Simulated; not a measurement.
# Collinear magnetic orders of Cu2SeO4, part 3 of 4

Wanted: the moments of Cu2SeO4 and the energy of each order that was tried.

Plane-wave spin-polarised DFT; first run at PBEsol with U = 6 eV on Cu d; each input names its own settings.

So far, largest site moment (μB): step 2 (run 1 (ferro ++++++++)) 0.650; step 3 (run 2 (antiferro ++−+−−+−)) 0.648; step 4 (start 3: antiferro +−−−++−+) 0.636.

**5. Start 4: antiferro +−+−+−+−**

Level of this step: PBEsol with U = 6 eV on Cu d; plane-wave spin-polarised DFT, collinear, default PAW files, self-consistent single point.

A self-consistent run from these starting moments shows which magnetic state they lead to.

To compare like with like, the orbital state of the lowest run so far is carried over.

Contents of input.yaml:

```yaml
crystal:
  lattice:
    - [6.9939661468, 0.0, 0.0]
    - [0.0, 5.93728289, 0.0]
    - [-6.6400588121, 0.0, 8.448531242]
  atoms:
    - { symbol: Cu, position: [0.49176833, 0.29589843, 0.24107872], spin: 1.0 }
    - { symbol: Cu, position: [0.50823167, 0.79589843, 0.25892128], spin: -1.0 }
    - { symbol: Cu, position: [0.50823167, 0.70410157, 0.75892128], spin: 1.0 }
    - { symbol: Cu, position: [0.0, 0.5, 0.5], spin: -1.0 }
    - { symbol: Cu, position: [0.0, 0.0, 0.0], spin: 1.0 }
    - { symbol: Cu, position: [0.5, 0.0, 0.0], spin: -1.0 }
    - { symbol: Cu, position: [0.5, 0.5, 0.5], spin: 1.0 }
    - { symbol: Cu, position: [0.49176833, 0.20410157, 0.74107872], spin: -1.0 }
    - { symbol: Se, position: [0.834201, 0.07470642, 0.59911622] }
    - { symbol: Se, position: [0.165799, 0.92529358, 0.40088378] }
    - { symbol: Se, position: [0.165799, 0.57470642, 0.90088378] }
    - { symbol: Se, position: [0.834201, 0.42529358, 0.09911622] }
    - { symbol: O, position: [0.04796893, 0.28722196, 0.09943518] }
    - { symbol: O, position: [0.95203107, 0.71277804, 0.90056482] }
    - { symbol: O, position: [0.58661987, 0.06193626, 0.39864056] }
    - { symbol: O, position: [0.34561456, 0.46851555, 0.59861863] }
    - { symbol: O, position: [0.73802554, 0.21541393, 0.15783271] }
    - { symbol: O, position: [0.26197446, 0.71541393, 0.34216729] }
    - { symbol: O, position: [0.34561456, 0.03148445, 0.09861863] }
    - { symbol: O, position: [0.04796893, 0.21277804, 0.59943518] }
    - { symbol: O, position: [0.41338013, 0.93806374, 0.60135944] }
    - { symbol: O, position: [0.65438544, 0.96851555, 0.90138137] }
    - { symbol: O, position: [0.95203107, 0.78722196, 0.40056482] }
    - { symbol: O, position: [0.73802554, 0.28458607, 0.65783271] }
    - { symbol: O, position: [0.41338013, 0.56193626, 0.10135944] }
    - { symbol: O, position: [0.26197446, 0.78458607, 0.84216729] }
    - { symbol: O, position: [0.58661987, 0.43806374, 0.89864056] }
    - { symbol: O, position: [0.65438544, 0.53148445, 0.40138137] }
magnetization:
  spin_polarized: true
kpoints:
  mp_grid: { grid: [4, 4, 4] }
hamiltonian:
  xc: pbesol
  hubbard:
    occupation_matrices:
      a0_more:
        matrix:
          - [0.9963, 0.0001, 0.0015, 0.0018, -0.0002]
          - [0.0001, 0.9965, -0.0016, 0.0015, -0.0003]
          - [0.0015, -0.0016, 0.9904, -0.0006, -0.0014]
          - [0.0018, 0.0015, -0.0006, 0.9901, 0.0027]
          - [-0.0002, -0.0003, -0.0014, 0.0027, 0.9956]
      a0_less:
        matrix:
          - [0.9967, 0.0012, 0.0107, 0.0028, 0.0005]
          - [0.0012, 0.986, -0.0809, -0.0047, -0.007]
          - [0.0107, -0.0809, 0.4111, -0.0487, -0.0481]
          - [0.0028, -0.0047, -0.0487, 0.9845, -0.0007]
          - [0.0005, -0.007, -0.0481, -0.0007, 0.9923]
      a1_more:
        matrix:
          - [0.9963, 0.0001, -0.0015, 0.0018, 0.0002]
          - [0.0001, 0.9965, 0.0016, 0.0015, 0.0003]
          - [-0.0015, 0.0016, 0.9904, 0.0006, -0.0014]
          - [0.0018, 0.0015, 0.0006, 0.9901, -0.0027]
          - [0.0002, 0.0003, -0.0014, -0.0027, 0.9956]
      a1_less:
        matrix:
          - [0.9967, 0.0012, -0.0107, 0.0028, -0.0005]
          - [0.0012, 0.986, 0.0809, -0.0047, 0.007]
          - [-0.0107, 0.0809, 0.4111, 0.0487, -0.0481]
          - [0.0028, -0.0047, 0.0487, 0.9845, 0.0007]
          - [-0.0005, 0.007, -0.0481, 0.0007, 0.9923]
      a2_more:
        matrix:
          - [0.9966, 0.0001, 0.0014, 0.0018, -0.0002]
          - [0.0001, 0.9967, -0.0016, 0.0016, -0.0007]
          - [0.0014, -0.0016, 0.9894, -0.0015, -0.0013]
          - [0.0018, 0.0016, -0.0015, 0.9892, 0.0028]
          - [-0.0002, -0.0007, -0.0013, 0.0028, 0.996]
      a2_less:
        matrix:
          - [0.9964, 0.001, 0.009, 0.0027, 0.0003]
          - [0.001, 0.9865, -0.0774, -0.0061, -0.0057]
          - [0.009, -0.0774, 0.4221, -0.059, -0.0441]
          - [0.0027, -0.0061, -0.059, 0.9834, -0.0013]
          - [0.0003, -0.0057, -0.0441, -0.0013, 0.9922]
      a3_more:
        matrix:
          - [0.9944, -0.0034, 0.0044, 0.0001, 0.0006]
          - [-0.0034, 0.993, 0.0043, 0.0027, 0.0003]
          - [0.0044, 0.0043, 0.9876, 0.003, -0.0011]
          - [0.0001, 0.0027, 0.003, 0.9914, 0.0003]
          - [0.0006, 0.0003, -0.0011, 0.0003, 0.9961]
      a3_less:
        matrix:
          - [0.9922, -0.0101, -0.0004, 0.0127, -0.0035]
          - [-0.0101, 0.8721, -0.0787, 0.2026, -0.0698]
          - [-0.0004, -0.0787, 0.9278, 0.1434, -0.0505]
          - [0.0127, 0.2026, 0.1434, 0.6574, 0.1175]
          - [-0.0035, -0.0698, -0.0505, 0.1175, 0.9546]
      a4_more:
        matrix:
          - [0.9944, -0.0034, -0.0044, 0.0001, -0.0006]
          - [-0.0034, 0.993, -0.0043, 0.0027, -0.0003]
          - [-0.0044, -0.0043, 0.9876, -0.003, -0.0011]
          - [0.0001, 0.0027, -0.003, 0.9914, -0.0003]
          - [-0.0006, -0.0003, -0.0011, -0.0003, 0.9961]
      a4_less:
        matrix:
          - [0.9922, -0.0101, 0.0004, 0.0127, 0.0035]
          - [-0.0101, 0.8721, 0.0787, 0.2026, 0.0698]
          - [0.0004, 0.0787, 0.9278, -0.1434, -0.0505]
          - [0.0127, 0.2026, -0.1434, 0.6574, -0.1175]
          - [0.0035, 0.0698, -0.0505, -0.1175, 0.9546]
      a5_more:
        matrix:
          - [0.9959, 0.0018, 0.0014, 0.002, -0.0005]
          - [0.0018, 0.9932, 0.0013, -0.0044, 0.0003]
          - [0.0014, 0.0013, 0.9854, 0.0028, 0.0028]
          - [0.002, -0.0044, 0.0028, 0.9924, -0.0007]
          - [-0.0005, 0.0003, 0.0028, -0.0007, 0.9961]
      a5_less:
        matrix:
          - [0.9612, 0.0815, 0.0512, 0.0826, -0.0419]
          - [0.0815, 0.7956, -0.1196, -0.2001, 0.1018]
          - [0.0512, -0.1196, 0.9091, -0.1171, 0.0658]
          - [0.0826, -0.2001, -0.1171, 0.7979, 0.0999]
          - [-0.0419, 0.1018, 0.0658, 0.0999, 0.9434]
      a6_more:
        matrix:
          - [0.9959, 0.0018, -0.0014, 0.002, 0.0005]
          - [0.0018, 0.9932, -0.0013, -0.0044, -0.0003]
          - [-0.0014, -0.0013, 0.9854, -0.0028, 0.0028]
          - [0.002, -0.0044, -0.0028, 0.9924, 0.0007]
          - [0.0005, -0.0003, 0.0028, 0.0007, 0.9961]
      a6_less:
        matrix:
          - [0.9612, 0.0815, -0.0512, 0.0826, 0.0419]
          - [0.0815, 0.7956, 0.1196, -0.2001, -0.1018]
          - [-0.0512, 0.1196, 0.9091, 0.1171, 0.0658]
          - [0.0826, -0.2001, 0.1171, 0.7979, -0.0999]
          - [0.0419, -0.1018, 0.0658, -0.0999, 0.9434]
      a7_more:
        matrix:
          - [0.9966, 0.0001, -0.0014, 0.0018, 0.0002]
          - [0.0001, 0.9967, 0.0016, 0.0016, 0.0007]
          - [-0.0014, 0.0016, 0.9894, 0.0015, -0.0013]
          - [0.0018, 0.0016, 0.0015, 0.9892, -0.0028]
          - [0.0002, 0.0007, -0.0013, -0.0028, 0.996]
      a7_less:
        matrix:
          - [0.9964, 0.001, -0.009, 0.0027, -0.0003]
          - [0.001, 0.9865, 0.0774, -0.0061, 0.0057]
          - [-0.009, 0.0774, 0.4221, 0.059, -0.0441]
          - [0.0027, -0.0061, 0.059, 0.9834, 0.0013]
          - [-0.0003, 0.0057, -0.0441, 0.0013, 0.9922]
    sites:
      - { site: 0, l: d, u_eff: 6.0, starting_ns: [{ spin: up, occupation_matrix: a0_more }, { spin: down, occupation_matrix: a0_less }] }
      - { site: 1, l: d, u_eff: 6.0, starting_ns: [{ spin: up, occupation_matrix: a1_less }, { spin: down, occupation_matrix: a1_more }] }
      - { site: 2, l: d, u_eff: 6.0, starting_ns: [{ spin: up, occupation_matrix: a2_more }, { spin: down, occupation_matrix: a2_less }] }
      - { site: 3, l: d, u_eff: 6.0, starting_ns: [{ spin: up, occupation_matrix: a3_less }, { spin: down, occupation_matrix: a3_more }] }
      - { site: 4, l: d, u_eff: 6.0, starting_ns: [{ spin: up, occupation_matrix: a4_more }, { spin: down, occupation_matrix: a4_less }] }
      - { site: 5, l: d, u_eff: 6.0, starting_ns: [{ spin: up, occupation_matrix: a5_less }, { spin: down, occupation_matrix: a5_more }] }
      - { site: 6, l: d, u_eff: 6.0, starting_ns: [{ spin: up, occupation_matrix: a6_more }, { spin: down, occupation_matrix: a6_less }] }
      - { site: 7, l: d, u_eff: 6.0, starting_ns: [{ spin: up, occupation_matrix: a7_less }, { spin: down, occupation_matrix: a7_more }] }
scf:
  occupations: { method: fermi_dirac, width: 0.02 }
  lower_state_search: "off"
checkpoint:
  write: ground.run
  compress: false
  write_wavefunctions: false
  write_every: 100000
```

Command:

```sh
$ dft run input.yaml --threads 32 --pin off --max-ram 92160MiB --backend cuda --events-out ev --progress --plain --runs-dir out --max-vram 78GiB
```

Numbers of over 12 decimals in the logs are rounded to 6 here.

The program printed:

```text
Warning: crystal.symmetry: narrowed to the stabiliser of the occupation matrices — unitary ops 2 → 1, anti-unitary 2 → 1; lowered by the specified shells (site 0, l: d), (site 1, l: d), (site 2, l: d), (site 7, l: d); largest admitted image defect 1.6e-15, smallest excluded 1.1e-2 — at a splitting's scale: the group the occupation matrices' own texture admits
[...]
GPU FFT provider: cuFFT
[...]
Free energy (F): -83350.184084 eV
[...]
Internal energy: -83350.184084 eV  (E = F + TS)
E sigma→0 (E₀):  -83350.184084 eV
Fermi energy:    8.328794 eV
[...]
--- Specified on-site occupations, and those of the state reported ---
  electrons in the specified blocks: 74.8496 specified, 74.8385 found
[...]
and 8 further, of a largest change up to 0.0037
Occupation matrices written to <dir>
[key lines of the parts left out:]
SCF converged after 19 iterations
Magnetization: 0.0000 μB (156.0000 up, 156.0000 down)
```

It took 7.8 s on 1 × NVIDIA GB200 with 32 threads of Arm Neoverse V2, shared host; peak memory 1.8 GiB.

The run ends antiferromagnetic, with moments up to 0.633 μB, 1.31 meV an atom below the first run in free energy.

**6. Order 5, typed as antiferro ++−−−+−+**

To compare like with like, the orbital state of the lowest run so far is carried over.

input.yaml, as its differences from that of step 5:

```diff
@@ -7,9 +7,9 @@
     - { symbol: Cu, position: [0.49176833, 0.29589843, 0.24107872], spin: 1.0 }
-    - { symbol: Cu, position: [0.50823167, 0.79589843, 0.25892128], spin: -1.0 }
-    - { symbol: Cu, position: [0.50823167, 0.70410157, 0.75892128], spin: 1.0 }
+    - { symbol: Cu, position: [0.50823167, 0.79589843, 0.25892128], spin: 1.0 }
+    - { symbol: Cu, position: [0.50823167, 0.70410157, 0.75892128], spin: -1.0 }
     - { symbol: Cu, position: [0.0, 0.5, 0.5], spin: -1.0 }
-    - { symbol: Cu, position: [0.0, 0.0, 0.0], spin: 1.0 }
-    - { symbol: Cu, position: [0.5, 0.0, 0.0], spin: -1.0 }
-    - { symbol: Cu, position: [0.5, 0.5, 0.5], spin: 1.0 }
-    - { symbol: Cu, position: [0.49176833, 0.20410157, 0.74107872], spin: -1.0 }
+    - { symbol: Cu, position: [0.0, 0.0, 0.0], spin: -1.0 }
+    - { symbol: Cu, position: [0.5, 0.0, 0.0], spin: 1.0 }
+    - { symbol: Cu, position: [0.5, 0.5, 0.5], spin: -1.0 }
+    - { symbol: Cu, position: [0.49176833, 0.20410157, 0.74107872], spin: 1.0 }
     - { symbol: Se, position: [0.834201, 0.07470642, 0.59911622] }
@@ -156,9 +156,9 @@
       - { site: 0, l: d, u_eff: 6.0, starting_ns: [{ spin: up, occupation_matrix: a0_more }, { spin: down, occupation_matrix: a0_less }] }
-      - { site: 1, l: d, u_eff: 6.0, starting_ns: [{ spin: up, occupation_matrix: a1_less }, { spin: down, occupation_matrix: a1_more }] }
-      - { site: 2, l: d, u_eff: 6.0, starting_ns: [{ spin: up, occupation_matrix: a2_more }, { spin: down, occupation_matrix: a2_less }] }
+      - { site: 1, l: d, u_eff: 6.0, starting_ns: [{ spin: up, occupation_matrix: a1_more }, { spin: down, occupation_matrix: a1_less }] }
+      - { site: 2, l: d, u_eff: 6.0, starting_ns: [{ spin: up, occupation_matrix: a2_less }, { spin: down, occupation_matrix: a2_more }] }
       - { site: 3, l: d, u_eff: 6.0, starting_ns: [{ spin: up, occupation_matrix: a3_less }, { spin: down, occupation_matrix: a3_more }] }
-      - { site: 4, l: d, u_eff: 6.0, starting_ns: [{ spin: up, occupation_matrix: a4_more }, { spin: down, occupation_matrix: a4_less }] }
-      - { site: 5, l: d, u_eff: 6.0, starting_ns: [{ spin: up, occupation_matrix: a5_less }, { spin: down, occupation_matrix: a5_more }] }
-      - { site: 6, l: d, u_eff: 6.0, starting_ns: [{ spin: up, occupation_matrix: a6_more }, { spin: down, occupation_matrix: a6_less }] }
-      - { site: 7, l: d, u_eff: 6.0, starting_ns: [{ spin: up, occupation_matrix: a7_less }, { spin: down, occupation_matrix: a7_more }] }
+      - { site: 4, l: d, u_eff: 6.0, starting_ns: [{ spin: up, occupation_matrix: a4_less }, { spin: down, occupation_matrix: a4_more }] }
+      - { site: 5, l: d, u_eff: 6.0, starting_ns: [{ spin: up, occupation_matrix: a5_more }, { spin: down, occupation_matrix: a5_less }] }
+      - { site: 6, l: d, u_eff: 6.0, starting_ns: [{ spin: up, occupation_matrix: a6_less }, { spin: down, occupation_matrix: a6_more }] }
+      - { site: 7, l: d, u_eff: 6.0, starting_ns: [{ spin: up, occupation_matrix: a7_more }, { spin: down, occupation_matrix: a7_less }] }
 scf:
```

The program printed:

```text
[...]
GPU FFT provider: cuFFT
GPU libraries: cuBLAS 13.8.1, cuFFT 12.4.0, cuSOLVER 12.3.2
[...]
Crystal: 28 atoms, lattice volume = 350.827 Å³
Basis set: ecut = 420 eV, 6857 PW (Γ)
Bands: 192, of which v1, the nominal top of the filled ones, is band 156 counted from 1 (155 counted from 0)
Symmetry: 1 space group operations
[...]
Free energy (F): -83350.184885 eV
[...]
Internal energy: -83350.184885 eV  (E = F + TS)
E sigma→0 (E₀):  -83350.184885 eV
Fermi energy:    8.366040 eV
[...]
--- Specified on-site occupations, and those of the state reported ---
  electrons in the specified blocks: 74.8496 specified, 74.8452 found
[...]
and 8 further, of a largest change up to 0.0037
Occupation matrices written to <dir>
[key lines of the parts left out:]
SCF converged after 23 iterations
Magnetization: 0.0000 μB (156.0000 up, 156.0000 down)
```

The job ended after 11 s (1 × NVIDIA GB200 with 32 threads; peak memory 1.8 GiB; 70 s of CPU time).

The run ends antiferromagnetic, with moments up to 0.638 μB, 1.33 meV an atom below the first run in free energy.

**7. Start 6: ferro ++++++++**

The same order again, its shells started from the orbital state of the lowest run.

input.yaml, as its differences from that of step 6:

```diff
@@ -8,7 +8,7 @@
     - { symbol: Cu, position: [0.50823167, 0.79589843, 0.25892128], spin: 1.0 }
-    - { symbol: Cu, position: [0.50823167, 0.70410157, 0.75892128], spin: -1.0 }
-    - { symbol: Cu, position: [0.0, 0.5, 0.5], spin: -1.0 }
-    - { symbol: Cu, position: [0.0, 0.0, 0.0], spin: -1.0 }
+    - { symbol: Cu, position: [0.50823167, 0.70410157, 0.75892128], spin: 1.0 }
+    - { symbol: Cu, position: [0.0, 0.5, 0.5], spin: 1.0 }
+    - { symbol: Cu, position: [0.0, 0.0, 0.0], spin: 1.0 }
     - { symbol: Cu, position: [0.5, 0.0, 0.0], spin: 1.0 }
-    - { symbol: Cu, position: [0.5, 0.5, 0.5], spin: -1.0 }
+    - { symbol: Cu, position: [0.5, 0.5, 0.5], spin: 1.0 }
     - { symbol: Cu, position: [0.49176833, 0.20410157, 0.74107872], spin: 1.0 }
@@ -157,7 +157,7 @@
       - { site: 1, l: d, u_eff: 6.0, starting_ns: [{ spin: up, occupation_matrix: a1_more }, { spin: down, occupation_matrix: a1_less }] }
-      - { site: 2, l: d, u_eff: 6.0, starting_ns: [{ spin: up, occupation_matrix: a2_less }, { spin: down, occupation_matrix: a2_more }] }
-      - { site: 3, l: d, u_eff: 6.0, starting_ns: [{ spin: up, occupation_matrix: a3_less }, { spin: down, occupation_matrix: a3_more }] }
-      - { site: 4, l: d, u_eff: 6.0, starting_ns: [{ spin: up, occupation_matrix: a4_less }, { spin: down, occupation_matrix: a4_more }] }
+      - { site: 2, l: d, u_eff: 6.0, starting_ns: [{ spin: up, occupation_matrix: a2_more }, { spin: down, occupation_matrix: a2_less }] }
+      - { site: 3, l: d, u_eff: 6.0, starting_ns: [{ spin: up, occupation_matrix: a3_more }, { spin: down, occupation_matrix: a3_less }] }
+      - { site: 4, l: d, u_eff: 6.0, starting_ns: [{ spin: up, occupation_matrix: a4_more }, { spin: down, occupation_matrix: a4_less }] }
       - { site: 5, l: d, u_eff: 6.0, starting_ns: [{ spin: up, occupation_matrix: a5_more }, { spin: down, occupation_matrix: a5_less }] }
-      - { site: 6, l: d, u_eff: 6.0, starting_ns: [{ spin: up, occupation_matrix: a6_less }, { spin: down, occupation_matrix: a6_more }] }
+      - { site: 6, l: d, u_eff: 6.0, starting_ns: [{ spin: up, occupation_matrix: a6_more }, { spin: down, occupation_matrix: a6_less }] }
       - { site: 7, l: d, u_eff: 6.0, starting_ns: [{ spin: up, occupation_matrix: a7_more }, { spin: down, occupation_matrix: a7_less }] }
```

The program printed:

```text
[...]
GPU FFT provider: cuFFT
GPU libraries: cuBLAS 13.8.1, cuFFT 12.4.0, cuSOLVER 12.3.2
[...]
Crystal: 28 atoms, lattice volume = 350.827 Å³
Basis set: ecut = 420 eV, 6857 PW (Γ)
Bands: 192, of which v1, the nominal top of the filled ones, is band 156 counted from 1 (155 counted from 0)
Symmetry: 2 space group operations
k-points: 30 of 64 (time reversal used)
[...]
Free energy (F): -83350.147519 eV
[...]
Internal energy: -83350.147519 eV  (E = F + TS)
E sigma→0 (E₀):  -83350.147519 eV
Fermi energy:    8.261992 eV
[...]
--- Specified on-site occupations, and those of the state reported ---
  electrons in the specified blocks: 74.8496 specified, 74.8347 found
[...]
and 8 further, of a largest change up to 0.0035
Occupation matrices written to <dir>
[key lines of the parts left out:]
SCF converged after 21 iterations
Magnetization: 8.0000 μB (160.0000 up, 152.0000 down)
```

It took 4.8 s on 1 × NVIDIA GB200 with 32 threads; peak memory 1.8 GiB.

The run ends ferromagnetic, with moments up to 0.650 μB.

It ends on the same state as the earlier run of this order.

(Part 3 of 4 ends here.)

[Logs and program files are shortened in this print: banners, set-up blocks, solver, clock and traceback lines can be left out without a mark of their own.]

[Logs are printed without paths, hosts, clocks, repeated set-up lines and the standing remarks that a program may print on its own settings, such as how far it seeks lower states.]

[Hosts, paths, dates, database ids (printed as entryN), source tags and the programs' standing remarks are cut or masked in the printed files.]

[Where a cell is said to come from a database of computed structures, the database is the Materials Project.]
